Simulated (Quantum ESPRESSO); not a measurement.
# CsBr: deformation potentials from strained cells

Wanted: volume and shear deformation potentials of CsBr, with elastic constants from the same runs.

Main program and level: Quantum ESPRESSO 7.5; DFT LDA, scalar-relativistic, plane waves, PseudoDojo norm-conserving pseudopotentials.

The database entry behind the starting cell differs from later determinations by our own check (0.1 to 0.3 % short, probably kX units), so it need not match the best structure at ambient conditions.

### 1. Starting point

Symmetry: Pm-3m, No. 221, cubic system. The conventional cell has a = 4.286 Å, b = 4.286 Å, c = 4.286 Å, α = 90.00°, β = 90.00°, γ = 90.00°. Nearest to Cs lie 8 Br at 3.71 Å. Nearest to Br lie 8 Cs at 3.71 Å. Farther neighbours and most contacts between anions are not listed.

### 2. Ground state

The self-consistent density of the unstrained cell, on which its band runs build.

The input, scf.in:

```
&CONTROL
  calculation = 'scf'
  prefix      = 'x'
  outdir      = './tmp'
  pseudo_dir  = './pseudo'
  tprnfor     = .true.
  tstress     = .true.
/
&SYSTEM
  ibrav       = 0
  nat         = 2
  ntyp        = 2
  ecutwfc     = 48.0
  occupations = 'fixed'
  nbnd        = 10
/
&ELECTRONS
  conv_thr         = 1.0d-12
  mixing_beta      = 0.7
  electron_maxstep = 100
/
ATOMIC_SPECIES
 Cs    132.9055  Cs.upf
 Br     79.9040  Br.upf
CELL_PARAMETERS angstrom
     4.286000000    0.000000000    0.000000000
     0.000000000    4.286000000    0.000000000
     0.000000000    0.000000000    4.286000000
ATOMIC_POSITIONS crystal
 Cs     0.000000000   0.000000000   0.000000000
 Br     0.500000000   0.500000000   0.500000000
K_POINTS automatic
 6 6 6 0 0 0
```

The run is started by

```sh
OMP_NUM_THREADS=1 mpirun -n 4 pw.x -nk 4 -in scf.in > scf.out
```

The program printed:

```text
Program PWSCF v.7.5

     This program is part of the open-source Quantum ESPRESSO suite
     for quantum simulation of materials; please cite
         "P. Giannozzi et al., J. Phys.:Condens. Matter 21 395502 (2009);
         "P. Giannozzi et al., J. Phys.:Condens. Matter 29 465901 (2017);
         "P. Giannozzi et al., J. Chem. Phys. 152 154105 (2020);
     in publications or presentations arising from this work. More details at

     Message from routine setup:
[...]
Total force =     0.000000     Total SCF correction =     0.000000

     Computing stress (Cartesian axis) and pressure

          total   stress  (Ry/bohr**3)                   (kbar)     P=      -17.05
  -0.00011588   0.00000000   0.00000000          -17.05        0.00        0.00
   0.00000000  -0.00011588   0.00000000            0.00      -17.05        0.00
   0.00000000   0.00000000  -0.00011588            0.00        0.00      -17.05

     Writing all to output data dir ./tmp/x.save/ :
     XML data file, charge density, pseudopotentials, collected wavefunctions

   JOB DONE.
[key lines of the parts left out:]
!    total energy              =     -78.70811125 Ry
convergence has been achieved in  10 iterations
```

Wall time 8.7 s (4 MPI ranks of Intel Xeon Platinum 8259CL at 2.50GHz (Skylake/Cascade Lake), shared host); peak memory 0.08 GiB.

Numbers from this step:

* free energy: -1070.8784 eV
* energy per atom: -535.4392 eV
* volume per atom: 39.37 Å³
* pressure: -1.705 GPa
* gap on the ground-state mesh: 4.134 eV

At this level the gap is 4.13 eV on the k-mesh of the self-consistent run, which can miss the band edges.

### 3. Curvature at the band edges

Central differences along 13 directions give the curvature at each extremum. Two step lengths are used, which the caption names.

The input, bands.in:

```
&CONTROL
  verbosity = 'high'
  calculation = 'bands'
  prefix      = 'x'
  outdir      = './tmp'
  pseudo_dir  = './pseudo'
/
&SYSTEM
  nbnd = 16
  ibrav       = 0
  nat         = 2
  ntyp        = 2
  ecutwfc     = 48.0
  occupations = 'fixed'
/
&ELECTRONS
  diago_full_acc = .true.
  diago_thr_init = 1.0d-9
  conv_thr         = 1.0d-12
  mixing_beta      = 0.7
  electron_maxstep = 100
/
ATOMIC_SPECIES
 Cs    132.9055  Cs.upf
 Br     79.9040  Br.upf
CELL_PARAMETERS angstrom
     4.286000000    0.000000000    0.000000000
     0.000000000    4.286000000    0.000000000
     0.000000000    0.000000000    4.286000000
ATOMIC_POSITIONS crystal
 Cs     0.000000000   0.000000000   0.000000000
 Br     0.500000000   0.500000000   0.500000000
K_POINTS crystal
 212
   0.000000000  0.000000000  0.000000000 1
   0.005457105  0.000000000  0.000000000 1
   0.000000000  0.005457105  0.000000000 1
   0.000000000  0.000000000  0.005457105 1
   0.003858756  0.003858756  0.000000000 1
   0.003858756 -0.003858756  0.000000000 1
   0.003858756  0.000000000  0.003858756 1
   0.003858756  0.000000000 -0.003858756 1
      [... 204 more points cut here ...]
```

The run is started by

```sh
OMP_NUM_THREADS=1 mpirun -n 4 pw.x -nk 4 -in bands.in > bands.out
```

The program printed:

```text
[banner, memory and clock lines left out]
Program PWSCF v.7.5

     Atomic positions and unit cell read from directory:
     ./tmp/x.save/

     Message from routine setup:
     using ibrav=0 with symmetry is DISCOURAGED, use correct ibrav instead

     G-vector sticks info

     bravais-lattice index     =            0
     lattice parameter (alat)  =       8.0994  a.u.
     unit-cell volume          =     531.3163 (a.u.)^3
     number of atoms/cell      =            2
     number of atomic types    =            2
     number of electrons       =        16.00
[...]
k = 0.0055 0.0000 0.0000 (  2945 PWs)   bands (ev):

   -16.9527  -9.6030  -3.4699  -3.4698  -3.4698   2.8327   2.8333   2.8333
[...]
k = 0.0000 0.0055 0.0000 (  2945 PWs)   bands (ev):

[...]
k = 0.0000 0.0000 0.0055 (  2945 PWs)   bands (ev):

[...]
[... levels at further points cut ...]
          k = 0.0315-0.5315-0.5315 (  3002 PWs)   bands (ev):

   -16.8507  -9.5012  -4.0854  -4.0797  -3.2950   2.2268   2.2443   2.8085
     7.8876   8.1697   9.9566   9.9820  13.1799  13.3102  14.2377  14.3493

     XML data file, pseudopotentials, collected wavefunctions
```

Run time: 73 s. Hardware: 4 MPI ranks; peak memory 0.08 GiB.

Numbers from this step:

* gap: 4.134 eV
* least direct gap at the extrema: 4.134 eV

Principal masses from central differences at 0.008 and 0.03 1/Å; none where several bands meet, where no mass tensor could be fitted or where the gap at the point is too small for a parabola; 0.04 and 0.08 1/Å away from Γ, extrapolated to zero step, since the plane-wave count jumps with k. Band extrema:

```tsv
band	point	k1	k2	k3	valleys in the zone	degeneracy	E - E_VBM (eV)	direct gap there (eV)	m1 (m_e)	m2 (m_e)	m3 (m_e)	DOS mass of one valley (m_e)	conductivity mass (m_e)	non-parabolicity (1/eV)
conduction	Γ	0	0	0	1	1	4.134	4.134	0.291	0.291	0.291	0.291	0.291	-
conduction	M	0	-0.5	-0.5	3	1	5.005	5.01	0.322	0.647	0.647	0.513	0.484	-
valence	Γ	0	0	0	1	3	0	4.134	-	-	-	-	-	-
valence	M	0	-0.5	-0.5	3	1	-0.005	5.01	0.504	3.62	3.62	1.88	1.18	-
```

The refined gap is 4.134 eV, within a few meV of the value on the ground-state mesh. The valence top is threefold here, which spin–orbit coupling would split.

### 4. Ground state of the strained cell: uniform, +1 %

Uniform scaling of the cell gives the volume potentials and the stiffness against it.

The cell differs from the one that the last finished run ended in (a 4.286 → 4.329 Å, b 4.286 → 4.329 Å, c 4.286 → 4.329 Å).

Edit scf.in of step 2 so:

```diff
@@ -17,3 +17,3 @@
 &ELECTRONS
-  conv_thr         = 1.0d-12
+  conv_thr         = 1.0d-10
   mixing_beta      = 0.7
@@ -25,5 +25,5 @@
 CELL_PARAMETERS angstrom
-     4.286000000    0.000000000    0.000000000
-     0.000000000    4.286000000    0.000000000
-     0.000000000    0.000000000    4.286000000
+     4.328860000    0.000000000    0.000000000
+     0.000000000    4.328860000    0.000000000
+     0.000000000    0.000000000    4.328860000
 ATOMIC_POSITIONS crystal
@@ -32,2 +32,2 @@
 K_POINTS automatic
- 6 6 6 0 0 0
+ 4 4 4 0 0 0
```

The run is started by

```sh
OMP_NUM_THREADS=1 mpirun -n 4 pw.x -nk 4 -in scf.in > scf.out
```

The program printed:

```text
[banner, memory and clock lines left out]
Program PWSCF v.7.5

     Message from routine setup:
     using ibrav=0 with symmetry is DISCOURAGED, use correct ibrav instead

     G-vector sticks info

     bravais-lattice index     =            0
     lattice parameter (alat)  =       8.1804  a.u.
     unit-cell volume          =     547.4157 (a.u.)^3
     number of atoms/cell      =            2
     number of atomic types    =            2
     number of electrons       =        16.00
[...]
atom    2 type  2   force =     0.00000000    0.00000000    0.00000000

     Total force =     0.000000     Total SCF correction =     0.000000

     Computing stress (Cartesian axis) and pressure

          total   stress  (Ry/bohr**3)                   (kbar)     P=      -20.12
  -0.00013675   0.00000000   0.00000000          -20.12        0.00        0.00
   0.00000000  -0.00013675   0.00000000            0.00      -20.12        0.00
   0.00000000   0.00000000  -0.00013675            0.00        0.00      -20.12

     XML data file, charge density, pseudopotentials, collected wavefunctions
[key lines of the parts left out:]
!    total energy              =     -78.70598149 Ry
convergence has been achieved in   9 iterations
```

The job ended after 6.5 s (4 MPI ranks; peak memory 0.24 GiB; 25 s of CPU time).

A gap read on the k-mesh alone can miss the band edges.

### 5. Strained cell: uniform, +1 %

The levels at the band extrema in this cell.

The input, bands.in:

```
&CONTROL
  verbosity = 'high'
  calculation = 'bands'
  prefix      = 'x'
  outdir      = './tmp'
  pseudo_dir  = './pseudo'
/
&SYSTEM
  nbnd = 16
  ibrav       = 0
  nat         = 2
  ntyp        = 2
  ecutwfc     = 48.0
  occupations = 'fixed'
/
&ELECTRONS
  diago_full_acc = .true.
  diago_thr_init = 1.0d-9
  conv_thr         = 1.0d-10
  mixing_beta      = 0.7
  electron_maxstep = 100
/
ATOMIC_SPECIES
 Cs    132.9055  Cs.upf
 Br     79.9040  Br.upf
CELL_PARAMETERS angstrom
     4.328860000    0.000000000    0.000000000
     0.000000000    4.328860000    0.000000000
     0.000000000    0.000000000    4.328860000
ATOMIC_POSITIONS crystal
 Cs     0.000000000   0.000000000   0.000000000
 Br     0.500000000   0.500000000   0.500000000
K_POINTS crystal
 2
   0.000000000  0.000000000  0.000000000 1
   0.000000000  0.000000000  0.000000000 1
```

The run is started by

```sh
OMP_NUM_THREADS=1 mpirun -n 4 pw.x -nk 4 -in bands.in > bands.out
```

The program printed:

```text
[banner, memory and clock lines left out]
Program PWSCF v.7.5

     Atomic positions and unit cell read from directory:
     ./tmp/x.save/

     Message from routine setup:
     using ibrav=0 with symmetry is DISCOURAGED, use correct ibrav instead

     Message from routine divide_et_impera:
     suboptimal parallelization: some nodes have no k-points

     G-vector sticks info

     bravais-lattice index     =            0
     lattice parameter (alat)  =       8.1804  a.u.
     unit-cell volume          =     547.4157 (a.u.)^3
     number of atoms/cell      =            2
[...]
Band Structure Calculation
     Davidson diagonalization with overlap

     Computing kpt #:     1  of     1 on this pool

     ethr =  1.00E-09,  avg # of iterations = 61.0

     End of band structure calculation

          k = 0.0000 0.0000 0.0000 (  3071 PWs)   bands (ev):

   -17.2418  -9.8120  -3.7702  -3.7702  -3.7702   2.5816   2.5816   2.5816
     6.6069   7.3131   7.3131  11.5739  11.5739  11.5739  14.4935  14.4935

          k = 0.0000 0.0000 0.0000 (  3071 PWs)   bands (ev):

   -17.2418  -9.8120  -3.7702  -3.7702  -3.7702   2.5816   2.5816   2.5816
     6.6069   7.3131   7.3131  11.5739  11.5739  11.5739  14.4935  14.4935

     XML data file, pseudopotentials, collected wavefunctions
```

Wall time 3.1 s (4 MPI ranks); peak memory 0.24 GiB.

From the highest filled level of the list; bands 1 to 8 are filled. Levels at the listed points:

```tsv
k1	k2	k3	band 6 (eV)	band 7 (eV)	band 8 (eV)	band 9 (eV)	band 10 (eV)	band 11 (eV)
0	0	0	0	0	0	4.025	4.731	4.731
0	0	0	0	0	0	4.025	4.731	4.731
```

### 6. Ground state of the strained cell: uniform, -1 %

The opposite sign, so that central differences cancel the even orders.

The cell differs from the one that the last finished run ended in (a 4.329 → 4.243 Å, b 4.329 → 4.243 Å, c 4.329 → 4.243 Å).

Edit scf.in of step 4 so:

```diff
@@ -25,5 +25,5 @@
 CELL_PARAMETERS angstrom
-     4.328860000    0.000000000    0.000000000
-     0.000000000    4.328860000    0.000000000
-     0.000000000    0.000000000    4.328860000
+     4.243140000    0.000000000    0.000000000
+     0.000000000    4.243140000    0.000000000
+     0.000000000    0.000000000    4.243140000
 ATOMIC_POSITIONS crystal
```

The run is started by

```sh
OMP_NUM_THREADS=1 mpirun -n 4 pw.x -nk 4 -in scf.in > scf.out
```

The program printed:

```text
[banner, memory and clock lines left out]
Program PWSCF v.7.5

     Message from routine setup:
     using ibrav=0 with symmetry is DISCOURAGED, use correct ibrav instead

     G-vector sticks info

     bravais-lattice index     =            0
     lattice parameter (alat)  =       8.0184  a.u.
     unit-cell volume          =     515.5356 (a.u.)^3
     number of atoms/cell      =            2
     number of atomic types    =            2
     number of electrons       =        16.00
[...]
atom    2 type  2   force =     0.00000000    0.00000000    0.00000000

     Total force =     0.000000     Total SCF correction =     0.000000

     Computing stress (Cartesian axis) and pressure

          total   stress  (Ry/bohr**3)                   (kbar)     P=      -13.11
  -0.00008911   0.00000000   0.00000000          -13.11        0.00        0.00
   0.00000000  -0.00008911   0.00000000            0.00      -13.11        0.00
   0.00000000   0.00000000  -0.00008911            0.00        0.00      -13.11

     XML data file, charge density, pseudopotentials, collected wavefunctions
[key lines of the parts left out:]
!    total energy              =     -78.70961474 Ry
convergence has been achieved in   8 iterations
```

The job ended after 5.2 s (4 MPI ranks; peak memory 0.24 GiB; 20 s of CPU time).

The run ends at a pressure of -1.31 GPa.

### 7. Strained cell: uniform, -1 %

Edit bands.in of step 5 so:

```diff
@@ -26,5 +26,5 @@
 CELL_PARAMETERS angstrom
-     4.328860000    0.000000000    0.000000000
-     0.000000000    4.328860000    0.000000000
-     0.000000000    0.000000000    4.328860000
+     4.243140000    0.000000000    0.000000000
+     0.000000000    4.243140000    0.000000000
+     0.000000000    0.000000000    4.243140000
 ATOMIC_POSITIONS crystal
```

The run is started by

```sh
OMP_NUM_THREADS=1 mpirun -n 4 pw.x -nk 4 -in bands.in > bands.out
```

The program printed:

```text
[banner, memory and clock lines left out]
Program PWSCF v.7.5

     Atomic positions and unit cell read from directory:
     ./tmp/x.save/

     Message from routine setup:
     using ibrav=0 with symmetry is DISCOURAGED, use correct ibrav instead

     Message from routine divide_et_impera:
     suboptimal parallelization: some nodes have no k-points

     G-vector sticks info

     bravais-lattice index     =            0
     lattice parameter (alat)  =       8.0184  a.u.
     unit-cell volume          =     515.5356 (a.u.)^3
     number of atoms/cell      =            2
[...]
Band Structure Calculation
     Davidson diagonalization with overlap

     Computing kpt #:     1  of     1 on this pool

     ethr =  1.00E-09,  avg # of iterations = 69.0

     End of band structure calculation

          k = 0.0000 0.0000 0.0000 (  2945 PWs)   bands (ev):

   -16.6566  -9.3791  -3.1610  -3.1610  -3.1610   3.1023   3.1023   3.1023
     7.3480   7.7580   7.7580  12.2747  12.2747  12.2747  15.2317  15.2317

          k = 0.0000 0.0000 0.0000 (  2945 PWs)   bands (ev):

   -16.6566  -9.3791  -3.1610  -3.1610  -3.1610   3.1023   3.1023   3.1023
     7.3480   7.7580   7.7580  12.2747  12.2747  12.2747  15.2317  15.2317

     XML data file, pseudopotentials, collected wavefunctions
```

Wall time 3 s (4 MPI ranks); peak memory 0.24 GiB.

From the highest filled level of the list; bands 1 to 8 are filled. Levels at the listed points:

```tsv
k1	k2	k3	band 6 (eV)	band 7 (eV)	band 8 (eV)	band 9 (eV)	band 10 (eV)	band 11 (eV)
0	0	0	0	0	0	4.246	4.656	4.656
0	0	0	0	0	0	4.246	4.656	4.656
```

### 8. Ground state of the strained cell: along z, +1 %

A stretch along z lowers the symmetry: it can split degenerate edges and shift valleys on the z axis against those on x and y.

The cell differs from the one that the last finished run ended in (a 4.243 → 4.286 Å, b 4.243 → 4.286 Å, c 4.243 → 4.329 Å).

Edit scf.in of step 6 so:

```diff
@@ -25,5 +25,5 @@
 CELL_PARAMETERS angstrom
-     4.243140000    0.000000000    0.000000000
-     0.000000000    4.243140000    0.000000000
-     0.000000000    0.000000000    4.243140000
+     4.286000000    0.000000000    0.000000000
+     0.000000000    4.286000000    0.000000000
+     0.000000000    0.000000000    4.328860000
 ATOMIC_POSITIONS crystal
```

The run is started by

```sh
OMP_NUM_THREADS=1 mpirun -n 4 pw.x -nk 4 -in scf.in > scf.out
```

The program printed:

```text
[banner, memory and clock lines left out]
Program PWSCF v.7.5

     Message from routine setup:
     using ibrav=0 with symmetry is DISCOURAGED, use correct ibrav instead

     G-vector sticks info

     bravais-lattice index     =            0
     lattice parameter (alat)  =       8.0994  a.u.
     unit-cell volume          =     536.6294 (a.u.)^3
     number of atoms/cell      =            2
     number of atomic types    =            2
     number of electrons       =        16.00
[...]
atom    2 type  2   force =     0.00000000    0.00000000    0.00000000

     Total force =     0.000000     Total SCF correction =     0.000000

     Computing stress (Cartesian axis) and pressure

          total   stress  (Ry/bohr**3)                   (kbar)     P=      -18.08
  -0.00011791   0.00000000   0.00000000          -17.35        0.00        0.00
   0.00000000  -0.00011791   0.00000000            0.00      -17.35        0.00
   0.00000000   0.00000000  -0.00013291            0.00        0.00      -19.55

     XML data file, charge density, pseudopotentials, collected wavefunctions
[key lines of the parts left out:]
!    total energy              =     -78.70735008 Ry
convergence has been achieved in   9 iterations
```

Run time: 8.7 s. Hardware: 4 MPI ranks; peak memory 0.24 GiB; 34 s of CPU time.

The run ends at a pressure of -1.81 GPa.

### 9. Strained cell: along z, +1 %

Edit bands.in of step 7 so:

```diff
@@ -26,5 +26,5 @@
 CELL_PARAMETERS angstrom
-     4.243140000    0.000000000    0.000000000
-     0.000000000    4.243140000    0.000000000
-     0.000000000    0.000000000    4.243140000
+     4.286000000    0.000000000    0.000000000
+     0.000000000    4.286000000    0.000000000
+     0.000000000    0.000000000    4.328860000
 ATOMIC_POSITIONS crystal
```

The run is started by

```sh
OMP_NUM_THREADS=1 mpirun -n 4 pw.x -nk 4 -in bands.in > bands.out
```

The program printed:

```text
[banner, memory and clock lines left out]
Program PWSCF v.7.5

     Atomic positions and unit cell read from directory:
     ./tmp/x.save/

     Message from routine setup:
     using ibrav=0 with symmetry is DISCOURAGED, use correct ibrav instead

     Message from routine divide_et_impera:
     suboptimal parallelization: some nodes have no k-points

     G-vector sticks info

     bravais-lattice index     =            0
     lattice parameter (alat)  =       8.0994  a.u.
     unit-cell volume          =     536.6294 (a.u.)^3
     number of atoms/cell      =            2
[...]
Band Structure Calculation
     Davidson diagonalization with overlap

     Computing kpt #:     1  of     1 on this pool

     ethr =  1.00E-09,  avg # of iterations = 69.0

     End of band structure calculation

          k = 0.0000 0.0000 0.0000 (  2979 PWs)   bands (ev):

   -17.0507  -9.6716  -3.5857  -3.5642  -3.5642   2.7257   2.7621   2.7621
     6.8446   7.4476   7.4696  11.7747  11.7747  11.8594  14.6712  14.7979

          k = 0.0000 0.0000 0.0000 (  2979 PWs)   bands (ev):

   -17.0507  -9.6716  -3.5857  -3.5642  -3.5642   2.7257   2.7621   2.7621
     6.8446   7.4476   7.4696  11.7747  11.7747  11.8594  14.6712  14.7979

     XML data file, pseudopotentials, collected wavefunctions
```

Elapsed: 3.5 s, on 4 MPI ranks; peak memory 0.24 GiB.

From the highest filled level of the list; bands 1 to 8 are filled. Levels at the listed points:

```tsv
k1	k2	k3	band 6 (eV)	band 7 (eV)	band 8 (eV)	band 9 (eV)	band 10 (eV)	band 11 (eV)
0	0	0	-0.0363	0	0	4.082	4.686	4.707
0	0	0	-0.0363	0	0	4.082	4.686	4.707
```

[end of part 1 of 2]

[Launcher and loader lines and one remark on files are left out of these logs.]

[Logs are printed without paths, hosts, clocks, repeated set-up lines and the standing remarks that a program may print on its own settings, such as how far it seeks lower states.]

[Hosts, paths, dates, database ids (printed as entryN), source tags and the programs' standing remarks are cut or masked in the printed files.]
